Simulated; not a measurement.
# Preparing ZnO (P6_3mc) as a host crystal, part 2 of 5

Aim: the runs on the perfect crystal ZnO (P6_3mc) that a defect calculation needs first.

Plane-wave PAW DFT, HSE06; relaxation of the host's cell and atoms (the session's first sound run).

So far: The structure; Host cell relaxation.

### Step 3. Dielectric tensors of the host

The response to a uniform electric field gives the electronic dielectric tensor.

This step: plane-wave PAW DFPT, PBEsol; dielectric tensors, Born charges and zone-centre modes of the host.

Input file eps/input.yaml:

```yaml
crystal:
  lattice:
    - [3.2500422067, 0.0, 0.0]
    - [-1.6250211034, 2.8146191144, 0.0]
    - [0.0, 0.0, 5.2218835924]
  atoms:
    - { symbol: Zn, position: [0.6666666667, 0.3333333333, 0.499892716] }
    - { symbol: Zn, position: [0.3333333333, 0.6666666667, -0.000107284] }
    - { symbol: O, position: [0.6666666667, 0.3333333333, 0.880417284] }
    - { symbol: O, position: [0.3333333333, 0.6666666667, 0.380417284] }
basis:
  ecutwfc: 420
hamiltonian:
  xc: pbesol
kpoints:
  mp_grid: { grid: [8, 8, 5] }
scf:
  occupations: { method: fixed }
  max_iter: 100
phonons:
  method: dfpt
  dielectric: true
  rigid_motions: translations
```

Command:

```sh
$ dft run input.yaml --threads 10 --pin off --max-ram 65945MiB --backend cpu --events-out ev --progress --plain --runs-dir out
```

Numbers of over 12 decimals in the logs are rounded to 6 here.

What it wrote:

```text
[...]
Crystal: 4 atoms, lattice volume = 47.768 Å³
Basis set: ecut = 420 eV, 941 PW (Γ), exchange–correlation on 48×48×72 points (8 copies of the dense FFT grid, shifted against one another)
Bands: 22, of which v1, the nominal top of the filled ones, is band 18 counted from 1 (17 counted from 0)
Symmetry: 12 space group operations
k-points: 93 of 320 (irreducible under 2 space group operations, time reversal used)
[...]
SCF iter   1: F=—  HF=-7684.277901 eV  |F-HF|=—  |Δ(HF+E_count)|=         —  Δρ=1.58e-2  dr2=9.56e-2  ethr=1.77e-3  ⟨swp⟩=5.1  Hψ=7982  notcnv=0  defer=175
[...]
SCF iter  10: F=-7684.253258 eV  HF=-7684.253258 eV  |F-HF|=0.00e0  |Δ(HF+E_count)|=  1.74e-10  Δρ=1.14e-7  dr2=7.63e-12  ethr=1.00e-12  ⟨swp⟩=6.7  Hψ=10826  notcnv=0
SCF 1 converged in 10 iterations: F = -7684.253258 eV  dr2 = 7.63e-12
[...]
NSCF: frozen V_eff on 5 k-points
DFPT response loops at Γ: preconditioner auto → Resta (q_TF=auto, 2.603 Å⁻¹)  ε∞=9.3 (no band partly filled); β = 1.00, the filter's whole step (`scf.mixing.beta` (0.50) is not read by the response loops at its default; [...]
── the response to a field inside a basis, on 14×14×8 k-points: an SCF that follows is theirs, and a resumed run solves both again ──
Bands: 19, of which v1, the nominal top of the filled ones, is band 18 counted from 1 (17 counted from 0)
k-points: 224
[...]
Eigensolver: Dense (224 Hₖ)
SCF iter   1: F=—  HF=-7684.256883 eV  |F-HF|=—  |Δ(HF+E_count)|=         —  Δρ=6.40e-4  dr2=3.62e-5  ethr=1.00e-1
[...]
SCF iter   5: F=-7684.256885 eV  HF=-7684.256885 eV  |F-HF|=3.69e-8  |Δ(HF+E_count)|=   4.20e-8  Δρ=8.96e-6  dr2=1.19e-8  ethr=4.52e-10
SCF 1 converged in 5 iterations: F = -7684.256885 eV  dr2 = 1.19e-8
[...]
WARN: field response: ε∞ stands inside a basis, on 14×14×8 points; [...]
SCF converged after 10 iterations
Free energy (F): -7684.253258 eV
[...]
Internal energy: -7684.253258 eV  (E = F + TS)
E sigma→0 (E₀):  -7684.253258 eV
Fermi energy:    7.013686 eV
[...]
--- Band table (eV; the first three rows and the last of 93) ---
[...]
[... further k-points left out ...]
--- Phonons (Γ-DFPT): 4 representative perturbations + reference, on 93 of 320 k-points (Σ response iterations 15) ---
  k mesh reduced under 2 symmetry operations, with k and −k counted as one. Each operation leaves every solved perturbation unchanged. A smaller set is not considered because the run solves the response to a homogeneous field
  ASR residual: 5.042e-5 → 0.000e0 eV/Å²; symmetrization residual: 1.089e-5 eV/Å²
  ASR residual per site (eV/Å²): 2.64e-5 2.64e-5 5.04e-5 5.04e-5
  Γ frequencies (cm⁻¹): 0.00 0.00 0.00 91.06 91.06 246.82 354.18 378.43 378.43 409.54 409.54 517.92
  ε∞ (high-frequency dielectric tensor):
        5.350825     0.000000    -0.000000
        0.000000     5.350825    -0.000000
       -0.000000     0.000000     5.381626
  ε⁰ (static dielectric tensor: ions relaxed, cell fixed):
       10.387305     0.000000     0.000000
        0.000000    10.387305    -0.000000
        0.000000    -0.000000    11.395110
  ε⁰ − ε∞ (ionic part):
        5.036480     0.000000     0.000000
        0.000000     5.036480    -0.000000
        0.000000    -0.000000     6.013484
  softest optical mode at Γ: 91.06 cm⁻¹; the repairs (sum rule, projections) moved no ω² at Γ by more than (1.75 cm⁻¹)²
  Born effective charges Z* (e; rows j = field, columns β = displacement):
    site 0:
         2.12132    0.00000   -0.00000
         0.00000    2.12132   -0.00000
        -0.00000   -0.00000    2.16944
    site 1:
         2.12132    0.00000    0.00000
         0.00000    2.12132   -0.00000
         0.00000    0.00000    2.16944
    site 2:
        -2.12132   -0.00000   -0.00000
        -0.00000   -2.12132    0.00000
        -0.00000    0.00000   -2.16944
    site 3:
        -2.12132   -0.00000    0.00000
        -0.00000   -2.12132   -0.00000
        -0.00000   -0.00000   -2.16944
  Z* charge neutrality: 2.072e-3 e pre-enforcement
  solved inside a basis spanned on kpoints, on 14×14×8 k-points transformed towards the longest dipole: ε∞ is read to err by 2.0e-2, Z* by 1.4e-2 e (field_mesh: kpoints solves on kpoints); Z* is corrected for what the basis lacks
  optical modes at Γ without the LO–TO term, one row a degenerate level:
      ω (cm⁻¹)  modes    IR ((D/Å)²/amu)
         91.06      2             0.0000
        246.82      1             0.0000
        354.18      1            16.8951
        378.43      2            32.3080
        409.54      2             0.0000
        517.92      1             0.0000
  optical modes at Γ + LO–TO along q̂ = [1.0000, 0.0000, 0.0000]:
      ω (cm⁻¹)  modes    IR ((D/Å)²/amu)
         91.06      2             0.0000
        246.82      1             0.0000
        354.18      1            16.8951
        378.43      1            16.1540
        409.54      2             0.0000
        517.92      1             0.0000
        527.27      1            16.1540
  optical modes at Γ + LO–TO along q̂ = [0.0000, 1.0000, 0.0000]:
      ω (cm⁻¹)  modes    IR ((D/Å)²/amu)
         91.06      2             0.0000
        246.82      1             0.0000
        354.18      1            16.8951
        378.43      1            16.1540
        409.54      2             0.0000
        517.92      1             0.0000
        527.27      1            16.1540
  optical modes at Γ + LO–TO along q̂ = [0.0000, 0.0000, 1.0000]:
      ω (cm⁻¹)  modes    IR ((D/Å)²/amu)
         91.06      2             0.0000
        246.82      1             0.0000
        378.43      2            32.3080
        409.54      2             0.0000
        515.39      1            16.8951
        517.92      1             0.0000
```

It took 19 s on 10 threads of AMD EPYC 7R13 (Zen 3), shared host; peak memory 1.3 GiB.

Electronic dielectric tensor:

```
5.35 0.00 0.00
0.00 5.35 0.00
0.00 0.00 5.38
```

Static dielectric tensor:

```
10.39  0.00  0.00
 0.00 10.39  0.00
 0.00  0.00 11.40
```

The principal values of the electronic dielectric tensor are 5.35, 5.35 and 5.38. The principal values of the static dielectric tensor are 10.39, 10.39 and 11.40.

[end of part 2 of 5]

[Logs are printed without paths, hosts, clocks, repeated set-up lines and the standing remarks that a program may print on its own settings, such as how far it seeks lower states.]

[Hosts, paths, dates, database ids (printed as entryN), source tags and the programs' standing remarks are cut or masked in the printed files.]

[Runs of the host that timed out are not shown.]

[For some hosts the program warned that the k-mesh of the response run may be too coarse for force constants and the static dielectric constant; such warnings are not always shown.]
